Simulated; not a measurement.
# Ag_C in C (Fd-3m), charge +1

One charge state (+1) of a substitutional impurity in C (Fd-3m), run in a cell of 128 host atoms with 1 C taken out and 1 Ag put in.

Method: plane-wave PAW DFT, PBEsol; relaxation and single points of a defect supercell at fixed charge in a uniform background.

### 1. The starting structure

The cell holds 128 atoms: 127 C and 1 Ag. Its edges and angles: a = 10.052 Å, b = 10.052 Å, c = 10.052 Å, α = 60.0°, β = 60.0°, γ = 60.0°. It derives from C (space group Fd-3m). Nearest the centre at fractional (0.500, 0.500, 0.500): Ag85 at 0.00 Å, C86 at 1.54 Å, C54 at 1.54 Å, C78 at 1.54 Å, C84 at 1.54 Å, C53 at 2.51 Å, C55 at 2.51 Å, C83 at 2.51 Å. The cell carries charge +1.

Screening for the image-charge correction: ε∞ = 5.87, ε0 = 5.87, from a response run on this crystal (DFPT, PBEsol) at that run's own cell.

The cell's shortest repeat is 10.1 Å.

Spin is on, and the cell's moment is fixed at 2 μB.

### 2. Geometry, PBEsol

Random displacements of about 0.05 Å break the site symmetry at the start, so that the relaxation can reach a distorted minimum if there is one. Forces are taken at one point at (¼, ¼, ¼). The cell holds 1 electron fewer than the neutral one, with a uniform background that keeps it neutral on the whole. The moment is locked at 2 μB to get this spin state; other moments, where tried, are runs of their own.

The input, qp1_M2.relax/input.yaml:

```yaml
crystal:
  lattice:
    - [0.0, 7.10752372, 7.10752372]
    - [7.10752372, 0.0, 7.10752372]
    - [7.10752372, 7.10752372, 0.0]
  atoms:
    - { symbol: C, position: [0.0, 0.0, 0.0] }
    - { symbol: C, position: [0.0625, 0.0625, 0.0625] }
[... 19 atom lines left out ...]
    - { symbol: C, position: [0.0625, 0.5625, 0.5625] }
[... 1 atom line left out ...]
    - { symbol: C, position: [0.0625, 0.5625, 0.8125] }
[... 21 atom lines left out ...]
    - { symbol: C, position: [0.3125, 0.3125, 0.5625] }
    - { symbol: C, position: [0.25, 0.25, 0.75] }
    - { symbol: C, position: [0.3125, 0.3125, 0.8125] }
[... 3 atom lines left out ...]
    - { symbol: C, position: [0.3125, 0.5625, 0.3125] }
    - { symbol: C, position: [0.25, 0.5, 0.5] }
    - { symbol: C, position: [0.3125, 0.5625, 0.5625] }
    - { symbol: C, position: [0.25, 0.5, 0.75] }
    - { symbol: C, position: [0.3125, 0.5625, 0.8125] }
[... 2 atom lines left out ...]
    - { symbol: C, position: [0.25, 0.75, 0.25] }
    - { symbol: C, position: [0.3125, 0.8125, 0.3125] }
    - { symbol: C, position: [0.25, 0.75, 0.5] }
    - { symbol: C, position: [0.3125, 0.8125, 0.5625] }
    - { symbol: C, position: [0.25, 0.75, 0.75] }
[... 6 atom lines left out ...]
    - { symbol: C, position: [0.5625, 0.0625, 0.5625] }
[... 1 atom line left out ...]
    - { symbol: C, position: [0.5625, 0.0625, 0.8125] }
[... 3 atom lines left out ...]
    - { symbol: C, position: [0.5625, 0.3125, 0.3125] }
    - { symbol: C, position: [0.5, 0.25, 0.5] }
    - { symbol: C, position: [0.5625, 0.3125, 0.5625] }
    - { symbol: C, position: [0.5, 0.25, 0.75] }
    - { symbol: C, position: [0.5625, 0.3125, 0.8125] }
[... 1 atom line left out ...]
    - { symbol: C, position: [0.5625, 0.5625, 0.0625] }
    - { symbol: C, position: [0.5, 0.5, 0.25] }
    - { symbol: C, position: [0.5625, 0.5625, 0.3125] }
    - { symbol: Ag, position: [0.5, 0.5, 0.5] }
    - { symbol: C, position: [0.5625, 0.5625, 0.5625] }
    - { symbol: C, position: [0.5, 0.5, 0.75] }
    - { symbol: C, position: [0.5625, 0.5625, 0.8125] }
[... 1 atom line left out ...]
    - { symbol: C, position: [0.5625, 0.8125, 0.0625] }
    - { symbol: C, position: [0.5, 0.75, 0.25] }
    - { symbol: C, position: [0.5625, 0.8125, 0.3125] }
    - { symbol: C, position: [0.5, 0.75, 0.5] }
    - { symbol: C, position: [0.5625, 0.8125, 0.5625] }
[... 7 atom lines left out ...]
    - { symbol: C, position: [0.8125, 0.0625, 0.5625] }
[... 4 atom lines left out ...]
    - { symbol: C, position: [0.75, 0.25, 0.25] }
    - { symbol: C, position: [0.8125, 0.3125, 0.3125] }
    - { symbol: C, position: [0.75, 0.25, 0.5] }
    - { symbol: C, position: [0.8125, 0.3125, 0.5625] }
    - { symbol: C, position: [0.75, 0.25, 0.75] }
[... 2 atom lines left out ...]
    - { symbol: C, position: [0.8125, 0.5625, 0.0625] }
    - { symbol: C, position: [0.75, 0.5, 0.25] }
    - { symbol: C, position: [0.8125, 0.5625, 0.3125] }
    - { symbol: C, position: [0.75, 0.5, 0.5] }
[... 5 atom lines left out ...]
    - { symbol: C, position: [0.75, 0.75, 0.25] }
[... 4 atom lines left out ...]
    - { symbol: C, position: [0.8125, 0.8125, 0.8125] }
  host:
    repeats: [4, 4, 4]
    atoms:
      - { symbol: C, position: [0.0, 0.0, 0.0] }
      - { symbol: C, position: [0.25, 0.25, 0.25] }
total_charge: 1
basis:
  ecutwfc: 420
  xc_grid: 2
hamiltonian:
  xc: pbesol
  pseudopotentials: { kind: paw, paw: { folder: soft_1 }, xc_functional: pbe }
kpoints:
  mp_grid: { grid: [1, 1, 1], shift: [0.25, 0.25, 0.25] }
magnetization:
  spin_polarized: true
  initial_magnetization: 2
  spin_locking: { lock_magnetization: hard }
scf:
  occupations: { method: fixed }
  max_iter: 80
output:
  forces: true
  charged_corrections:
    epsilon: 5.87
    static_epsilon: 5.87
    defect_position: [0.5, 0.5, 0.5]
relax:
  f_tol: 0.02
  max_steps: 80
  random_displacement: { amplitude: 0.05, seed: 3629 }
checkpoint:
  write: "../qp1_M2.relax.run"
  compress: false
  write_wavefunctions: true
  write_every: 100000
```

On the command line:

```
$ dft run input.yaml --threads 4 --pin off --max-ram 7536MiB --backend cpu --events-out ev --progress --plain --runs-dir out
```

Numbers of over 12 decimals in the logs are rounded to 6 here.

Output:

```text
[... repeated set-up lines and file paths are left out, and long positions are rounded to six places ...]
Engine: dft, aarch64-unknown-linux-gnu
Pseudopotentials: kind: paw
Pseudopotential: C, paw, valence charge 4, recommended cutoff 420 eV (normal), soft_1/C.paw
Pseudopotential: Ag, paw, valence charge 19, recommended cutoff 420 eV (normal), soft_1/Ag.paw
Functional definition: PBEsol
  exchange = pbesol_x
  correlation = pbesol_c
Crystal: 128 atoms, lattice volume = 718.100 Å³
Basis set: ecut = 420 eV, 14163 PW (Γ), exchange–correlation on 144×144×144 points (8 copies of the dense FFT grid, shifted against one another)
Bands: 392, of which v1, the nominal top of the filled ones, is band 263 counted from 1 (262 counted from 0)
Symmetry: 1 space group operations
k-points: 1
Non-local potential: C, projectors of the file, l = 0: 2, l = 1: 2, l = 2: 1
Non-local potential: Ag, projectors of the file, l = 0: 3, l = 1: 2, l = 2: 2, l = 3: 1
PAW form: soft (Blöchl's): semilocal exchange-correlation on the pseudo side does not see the compensation charge
PAW frozen core: C, regenerated for the run's functional, and the local potential with it (the file was generated under x = pbe(κ = 0.804, μ = 0.219515), c = pbe(β = 0.066725))
PAW frozen core: Ag, regenerated for the run's functional, and the local potential with it (the file was generated under x = pbe(κ = 0.804, μ = 0.219515), c = pbe(β = 0.066725))
PAW one-centre angular grid: C, 110 points (default); XC on 64 Gauss nodes
PAW one-centre angular grid: Ag, 590 points (default); XC on 64 Gauss nodes
Initial density: superposition of atomic densities (chi_scale 0.1, normalization cell, long waves kept (reshape's long-wave potential 0.33 eV rms))
Starting moments: Σ|m| = 2 μB on 128 of 128 sites
Initial wavefunctions: pseudopotential atomic-orbital guess
Functional: x = pbesol(κ = 0.804, μ = 0.123457), c = pbesol(β = 0.046)
SCF iter   1: F=—  HF=-38865.155092 eV  |F-HF|=—  |Δ(HF+E_count)|=         —  Δρ=7.20e-2 (↑7.20e-2 ↓7.13e-2)  dr2=1.07e2  dr2_m=3.14e-1  M=2.000 μB ∫|m|=2.003 μB  β_m=0.30  ethr=3.10e-3  ⟨swp⟩=4.0  Hψ=2644  notcnv=0  defer=244
preconditioner: auto → Resta (q_TF=auto, 2.590 Å⁻¹)  ε∞=4.4  [insulator: Δε(μ)=0.209 eV  Ē_g=17.228 eV  n_scr=180 (ndim 8)  ℏωp=31.5 eV  f_vac=0.000  ε∞_Penn≈4.4]
spin=Collinear: Resta preconditioning applied to the charge; magnetization (m = ρ↑ − ρ↓) channel mixes plain (no charge-response kernel on spin).
SCF iter   2: F=—  HF=-38845.753458 eV  |F-HF|=—  |Δ(HF+E_count)|=    1.94e1  Δρ=5.18e-2 (↑5.18e-2 ↓5.13e-2)  dr2=5.51e1  dr2_m=1.50e-1  M=2.000 μB ∫|m|=2.005 μB  β_m=0.65  ethr=3.10e-3  ⟨swp⟩=3.0  Hψ=1329  notcnv=0  defer=247
SCF iter   3: F=—  HF=-38824.638710 eV  |F-HF|=—  |Δ(HF+E_count)|=    2.11e1  Δρ=5.84e-3 (↑5.84e-3 ↓4.57e-3)  dr2=5.28e-1  dr2_m=1.54e-2  M=2.000 μB ∫|m|=2.095 μB  β_m=0.66  ethr=3.10e-3  ⟨swp⟩=3.0  Hψ=1081  notcnv=0  defer=250
SCF iter   4: F=—  HF=-38824.708682 eV  |F-HF|=—  |Δ(HF+E_count)|=   7.00e-2  Δρ=4.80e-3 (↑4.80e-3 ↓2.12e-3)  dr2=2.80e-1  dr2_m=2.55e-2  M=2.000 μB ∫|m|=2.055 μB  β_m=0.63  ethr=1.00e-4  ⟨swp⟩=3.0  Hψ=1332  notcnv=0  defer=254
SCF iter   5: F=—  HF=-38824.718124 eV  |F-HF|=—  |Δ(HF+E_count)|=   9.44e-3  Δρ=2.04e-3 (↑2.04e-3 ↓1.14e-3)  dr2=5.32e-2  dr2_m=3.85e-3  M=2.000 μB ∫|m|=2.059 μB  β_m=0.61  ethr=5.32e-5  ⟨swp⟩=3.0  Hψ=909  notcnv=0  defer=254
SCF iter   6: F=—  HF=-38824.724631 eV  |F-HF|=—  |Δ(HF+E_count)|=   6.51e-3  Δρ=6.08e-4 (↑6.08e-4 ↓4.34e-4)  dr2=4.44e-3  dr2_m=2.79e-4  M=2.000 μB ∫|m|=2.059 μB  β_m=0.65  ethr=1.01e-5  ⟨swp⟩=3.0  Hψ=1010  notcnv=0  defer=254
SCF iter   7: F=—  HF=-38824.725716 eV  |F-HF|=—  |Δ(HF+E_count)|=   1.08e-3  Δρ=1.53e-4 (↑1.53e-4 ↓1.16e-4)  dr2=2.77e-4  dr2_m=2.91e-5  M=2.000 μB ∫|m|=2.060 μB  β_m=0.72  ethr=8.45e-7  ⟨swp⟩=2.0  Hψ=1311  notcnv=0  defer=254
SCF iter   8: F=—  HF=-38824.725877 eV  |F-HF|=—  |Δ(HF+E_count)|=   1.62e-4  Δρ=4.09e-5 (↑4.09e-5 ↓2.71e-5)  dr2=1.71e-5  dr2_m=2.37e-6  M=2.000 μB ∫|m|=2.061 μB  β_m=0.75  ethr=5.26e-8  ⟨swp⟩=2.0  Hψ=1063  notcnv=0  defer=254
SCF iter   9: F=—  HF=-38824.725885 eV  |F-HF|=—  |Δ(HF+E_count)|=   7.61e-6  Δρ=1.12e-5 (↑1.12e-5 ↓7.65e-6)  dr2=1.23e-6  dr2_m=2.46e-7  M=2.000 μB ∫|m|=2.061 μB  β_m=0.80  ethr=1.90e-9  ⟨swp⟩=3.5  Hψ=1846  notcnv=0
SCF iter  10: F=-38824.725885 eV  HF=-38824.725885 eV  |F-HF|=8.66e-8  |Δ(HF+E_count)|=   3.70e-7  Δρ=4.06e-6 (↑4.06e-6 ↓1.89e-6)  dr2=1.58e-7  dr2_m=3.38e-8  M=2.000 μB ∫|m|=2.061 μB  ethr=2.34e-10  ⟨swp⟩=2.5  Hψ=1320  notcnv=0
SCF 1 converged in 10 iterations: F = -38824.725885 eV  dr2 = 1.58e-7
  greatest PAW one-centre occupation: 1.001 electrons in one spin orbital (limit 2), on the Ag atom at site 84 (counted from 0), in its partial waves of l = 1
relax step   1: F+E_penalty+E_count = -38824.72588513 eV  Δ(F+E_penalty+E_count) = +0.000e0 eV  max|allowed force component| = 1.966e1 eV/Å  Δτ_max = 0.0000 Å  (10 SCF iters, dr2 threshold 1.00e-5 eV, accepted)
[... the SCF cycles and remarks between the steps are left out from here to the last step ...]
relax step   2: F+E_penalty+E_count = -38841.77662361 eV  Δ(F+E_penalty+E_count) = -1.705e1 eV  max|allowed force component| = 7.192e0 eV/Å  Δτ_max = 0.1939 Å  (8 SCF iters, dr2 threshold 1.00e-4 eV, accepted)
relax step   3: F+E_penalty+E_count = -38846.38193619 eV  Δ(F+E_penalty+E_count) = -4.605e0 eV  max|allowed force component| = 9.361e-1 eV/Å  Δτ_max = 0.1685 Å  (8 SCF iters, dr2 threshold 1.00e-4 eV, accepted)
relax step   4: F+E_penalty+E_count = -38846.38496263 eV  Δ(F+E_penalty+E_count) = -3.026e-3 eV  max|allowed force component| = 5.122e-1 eV/Å  Δτ_max = 0.0681 Å  (13 SCF iters, dr2 threshold 5.48e-5 eV, accepted)
relax step   5: F+E_penalty+E_count = -38845.66307121 eV  Δ(F+E_penalty+E_count) = +7.219e-1 eV  max|allowed force component| = 2.491e0 eV/Å  Δτ_max = 0.2000 Å  (7 SCF iters, dr2 threshold 1.64e-5 eV, rejected (line search))
relax step   6: F+E_penalty+E_count = -38846.45956020 eV  Δ(F+E_penalty+E_count) = -7.460e-2 eV  max|allowed force component| = 3.260e-1 eV/Å  Δτ_max = 0.0304 Å  (11 SCF iters, accepted)
relax step   7: F+E_penalty+E_count = -38846.49381344 eV  Δ(F+E_penalty+E_count) = -3.425e-2 eV  max|allowed force component| = 1.531e-1 eV/Å  Δτ_max = 0.0260 Å  (8 SCF iters, dr2 threshold 3.18e-5 eV, accepted)
relax step   8: F+E_penalty+E_count = -38846.19977917 eV  Δ(F+E_penalty+E_count) = +2.940e-1 eV  max|allowed force component| = 1.693e0 eV/Å  Δτ_max = 0.1128 Å  (8 SCF iters, dr2 threshold 5.16e-6 eV, rejected (line search))
relax step   9: F+E_penalty+E_count = -38846.49915760 eV  Δ(F+E_penalty+E_count) = -5.344e-3 eV  max|allowed force component| = 3.484e-2 eV/Å  Δτ_max = 0.0144 Å  (11 SCF iters, accepted)
relax step  10: F+E_penalty+E_count = -38846.49928542 eV  Δ(F+E_penalty+E_count) = -1.278e-4 eV  max|allowed force component| = 3.070e-2 eV/Å  Δτ_max = 0.0020 Å  (8 SCF iters, accepted)
relax step  11: F+E_penalty+E_count = -38846.49935303 eV  Δ(F+E_penalty+E_count) = -6.761e-5 eV  max|allowed force component| = 1.931e-2 eV/Å  Δτ_max = 0.0012 Å  (7 SCF iters, accepted)
SCF iter   1: F=—  HF=-38846.500249 eV  |F-HF|=—  |Δ(HF+E_count)|=         —  Δρ=4.54e-4 (↑4.54e-4 ↓7.80e-5)  dr2=2.48e-3  dr2_m=3.26e-4  M=2.000 μB ∫|m|=2.153 μB  β_m=0.30  ethr=4.02e-6  ⟨swp⟩=4.0  Hψ=958  notcnv=0  defer=254
SCF iter   2: F=—  HF=-38846.500116 eV  |F-HF|=—  |Δ(HF+E_count)|=   1.33e-4  Δρ=8.22e-5 (↑7.57e-5 ↓8.22e-5)  dr2=2.06e-4  dr2_m=5.11e-6  M=2.000 μB ∫|m|=2.153 μB  β_m=0.28  ethr=4.71e-7  ⟨swp⟩=2.0  Hψ=821  notcnv=0  defer=243
SCF iter   3: F=—  HF=-38846.500062 eV  |F-HF|=—  |Δ(HF+E_count)|=   5.38e-5  Δρ=9.84e-5 (↑9.84e-5 ↓5.21e-5)  dr2=5.69e-5  dr2_m=2.16e-5  M=2.000 μB ∫|m|=2.153 μB  β_m=0.56  ethr=3.92e-8  ⟨swp⟩=2.0  Hψ=816  notcnv=0  defer=242
SCF iter   4: F=—  HF=-38846.499411 eV  |F-HF|=—  |Δ(HF+E_count)|=   6.51e-4  Δρ=4.41e-5 (↑4.41e-5 ↓2.29e-5)  dr2=9.57e-6  dr2_m=5.01e-6  M=2.000 μB ∫|m|=2.153 μB  β_m=0.63  ethr=1.08e-8  ⟨swp⟩=2.0  Hψ=940  notcnv=0  defer=242
SCF iter   5: F=—  HF=-38846.499413 eV  |F-HF|=—  |Δ(HF+E_count)|=   2.42e-6  Δρ=2.17e-5 (↑2.17e-5 ↓7.38e-6)  dr2=2.81e-6  dr2_m=1.18e-6  M=2.000 μB ∫|m|=2.153 μB  β_m=0.81  ethr=1.82e-9  ⟨swp⟩=2.5  Hψ=1069  notcnv=0  defer=242
SCF iter   6: F=—  HF=-38846.499414 eV  |F-HF|=—  |Δ(HF+E_count)|=   6.24e-7  Δρ=9.98e-6 (↑9.98e-6 ↓1.96e-6)  dr2=1.45e-6  dr2_m=1.57e-7  M=2.000 μB ∫|m|=2.153 μB  β_m=0.75  ethr=5.35e-10  ⟨swp⟩=2.0  Hψ=1067  notcnv=0  defer=242
iter 7 did not close the SCF: its close was put off for a magnetic moment that had not settled (scf_convergence_deferred on its scf_iter line)
SCF iter   7: F=-38846.499414 eV  HF=-38846.499414 eV  |F-HF|=8.30e-8  |Δ(HF+E_count)|=   1.09e-7  Δρ=1.99e-6 (↑1.99e-6 ↓9.40e-7)  dr2=9.54e-8  dr2_m=3.74e-9  M=2.000 μB ∫|m|=2.153 μB  β_m=0.81  ethr=1.90e-11  ⟨swp⟩=3.0  Hψ=2103  notcnv=0
SCF iter   8: F=-38846.499414 eV  HF=-38846.499414 eV  |F-HF|=2.47e-10  |Δ(HF+E_count)|=   8.93e-9  Δρ=2.61e-7 (↑2.61e-7 ↓1.80e-7)  dr2=5.84e-10  dr2_m=1.58e-10  M=2.000 μB ∫|m|=2.153 μB  ethr=1.81e-11  ⟨swp⟩=2.0  Hψ=1906  notcnv=0
SCF 12 converged in 8 iterations: F = -38846.499414 eV  dr2 = 5.84e-10
relax step  12: F+E_penalty+E_count = -38846.49941400 eV  Δ(F+E_penalty+E_count) = -6.096e-5 eV  max|allowed force component| = 9.102e-3 eV/Å  Δτ_max = 0.0027 Å  (8 SCF iters, accepted)
NSCF: frozen V_eff on 1 k-points
the band table was solved once a step of the walk had ended and its energy, with any forces and stress, was formed, with the checks that follow a solve (3518 applications of the Hamiltonian). They found nothing against the state; [...]
SCF converged after 8 iterations
Stability checked in part: among states of this total moment the steps that led to this state did not find it unstable. No probe was made; neither looks for a lower state of another moment (fixed_total_moment; see scf.lower_state_search)
Magnetization: 2.0000 μB (264.0000 up, 262.0000 down)
Absolute magnetization: 2.1584 μB (∫|ρ↑−ρ↓|, with the PAW one-centre terms)
Spin contamination: 0.0056 ħ² per cell (⟨S²⟩ above its minimum at these occupations)
Per-site moments (μB) at R_I (Å): [(-0.000111487, 0.634057), (0.000595392, 0.633806), (-6.748242255946451e-5, 0.633593), [... 125 left out ...]
Free energy (F): -38846.499414 eV
Harris-Foulkes:  -38846.499414 eV  (|F-HF|=2.47e-10)
Internal energy: -38846.499414 eV  (E = F + TS)
E sigma→0 (E₀):  -38846.499414 eV
Fermi energy:    15.325805 (↑ 15.325805, ↓ 13.519937) eV
--- Per-component energies (eV) ---
  E_band       = 2091.614770
  E_kinetic    = 11931.893938
  E_local      = -10029.664141  (includes V_loc(G=0)·N_el)
  E_nonlocal   = 2956.595297
  E_hartree    = 3200.525560
  E_xc         = -6187.539108
  E_vxc        = -7671.168339  (∫ρ·V_xc dr)
  E_paw        = -16093.751985  (= ΣΔE_a)
  E_vpaw       = -1497.095397  (= ΣTr[D̂ρ^β])
  E_aug_tail   = 0.002964  (compensation charges beyond the density's cutoff)
  E_ewald      = -24627.564441
  E_core_change = 3.002502  (= ΣΔE_core)
  E_smearing   = -0.000000  (= −TS)
  E_closure    = 0.000000  (closes the sum)
  E_deformation_potential = 22.170011  (in the stress; not in F)
  Σ components = -38846.499414   (vs F -38846.499414, Δ=0.00e0)
--- Forces (eV/Å), atoms counted from 1 ---
  atom   1  C      0.00017012    -0.00027835    -0.00012335
  atom   2  C      0.00012968    -0.00001723    -0.00007501
  [... 50 atoms left out ...]
  atom  53  C      0.00000235     0.00062377     0.00082959
  atom  54  C     -0.00008009    -0.00069763     0.00300478
  atom  55  C      0.00001995    -0.00097600    -0.00038051
  [... 5 atoms left out ...]
  atom  61  C     -0.00000274    -0.00038974    -0.00108363
  [... 16 atoms left out ...]
  atom  78  C     -0.00696914    -0.00123758     0.00344234
  atom  79  C      0.00298468    -0.00172049     0.00070980
  [... 4 atoms left out ...]
  atom  84  C     -0.00062034     0.00261093    -0.00910215
  atom  85  Ag     0.00293413    -0.00191966    -0.00068439
  atom  86  C      0.00406845     0.00186340     0.00342724
  atom  87  C      0.00024313    -0.00002356    -0.00024042
  [... 41 atoms left out ...]
  max |Σ_I F_I| component: 4.46e-6 eV/Å
--- Charged-cell corrections in eV (Makov–Payne, q = +1.000 e, ε = 5.870) ---
  F (periodic)     = -38846.499414  (uncorrected; the corrections below are reported, never added to it)
  E_corr1          = +0.395605  (monopole, q²α_M/2εL)
  F Makov-Payne    = -38846.103809  (F + E_corr1; no measured alignment; for a localised charge, not one spread in a band: unchecked)
  no potential alignment in this run, which stands beside a crystal: run the host's input off dft write-host-input, and read the two finished runs by dft place-levels (neither reads a slab, a wire or a sheet, whose cell leaves a vacuum)
--- Band table (eV) ---
  k-point 0 ↑: bands = ["-79.8630", "-43.5109", "-43.4301", "-43.3671", [... 384 left out ...] "24.7855", "24.8026", "24.8216", "24.8444"]
  k-point 0 ↓: bands = ["-79.6691", "-43.3853", "-43.2306", "-43.1181", [... 384 left out ...] "24.8106", "24.8226", "24.8618", "24.8626"]
--- Relaxed structure (12 steps of the walk, 10 accepted, 0 SCFs on fresh bases) ---
  F+E_penalty+E_count = -38846.49941400 eV   max|allowed force component| = 9.102e-3 eV/Å
  atoms:
    - { symbol: C, position: [5.097264318176558e-5, 5.520352953926562e-5, -2.4760007125096066e-5] }
    - { symbol: C, position: [0.062486, 0.062608, 0.062527] }
    [... 50 atoms left out ...]
    - { symbol: C, position: [0.245400, 0.500320, 0.500253] }
    - { symbol: C, position: [0.276013, 0.573799, 0.573783] }
    - { symbol: C, position: [0.247376, 0.499720, 0.752448] }
    [... 5 atoms left out ...]
    - { symbol: C, position: [0.247397, 0.752499, 0.499650] }
    [... 16 atoms left out ...]
    - { symbol: C, position: [0.574158, 0.268815, 0.579430] }
    - { symbol: C, position: [0.500847, 0.242691, 0.755657] }
    [... 4 atoms left out ...]
    - { symbol: C, position: [0.574248, 0.579523, 0.268611] }
    - { symbol: Ag, position: [0.506548, 0.498142, 0.497958] }
    - { symbol: C, position: [0.577438, 0.577816, 0.577750] }
    - { symbol: C, position: [0.501706, 0.501009, 0.754293] }
    [... 41 atoms left out ...]
```

The job ended after 8.4 min (4 threads of Arm Neoverse V1, shared host; peak memory 3.4 GiB; 33 min of CPU time).

Step by step:

```
step  energy less that of the first step (eV)  largest force component (eV/Å)
   1                                   0.0000                         19.6571
   2                                 -17.0507                          7.1924
   3                                 -21.6561                          0.9361
   4                                 -21.6591                          0.5122
   5                                 -20.9372                          2.4908
   6                                 -21.7337                          0.3260
   7                                 -21.7679                          0.1530
   8                                 -21.4739                          1.6927
   9                                 -21.7733                          0.0348
  10                                 -21.7734                          0.0307
  11                                 -21.7735                          0.0193
  12                                 -21.7735                          0.0091
```

Relaxation steps 5, 8 were tried and not accepted.

The atoms that moved most (Å, from the sites as typed, ahead of the random displacement, the mean shift of all atoms taken out):

```
atom      dx      dy      dz  length
 C86   0.217   0.213   0.213   0.371
 C84  -0.191  -0.230   0.202   0.361
 C78  -0.190   0.202  -0.230   0.360
 C54   0.160  -0.181  -0.181   0.302
 C91  -0.012  -0.048   0.045   0.067
 C79  -0.012   0.045  -0.048   0.067
C117   0.018   0.042   0.042   0.062
 C87   0.037   0.041   0.017   0.058
```

The largest force component ends at 0.0091 eV/Å, within the tolerance of 0.02 eV/Å. The energy fell by 21.77 eV, counted from the randomly displaced start.

Neighbours of Ag85 at the end:

```
atom  distance (Å)
 C78         1.884
 C84         1.884
 C86         1.891
 C54         1.892
C115         2.509
C109         2.509
C117         2.529
 C93         2.566
 C87         2.567
 C83         2.571
 C77         2.571
 C91         2.579
 C79         2.579
 C61         2.581
 C55         2.582
 C53         2.603
```

[end of part 1 of 2]

[Logs are printed without paths, hosts, clocks, repeated set-up lines and the standing remarks that a program may print on its own settings, such as how far it seeks lower states.]

[Hosts, paths, dates, database ids (printed as entryN), source tags and the programs' standing remarks are cut or masked in the printed files.]

[A defect's name tells the site on which it was built; relaxed atoms can leave that site.]

[For some hosts the program warned that the k-mesh of the response run may be too coarse for force constants and the static dielectric constant; such warnings are not shown here.]
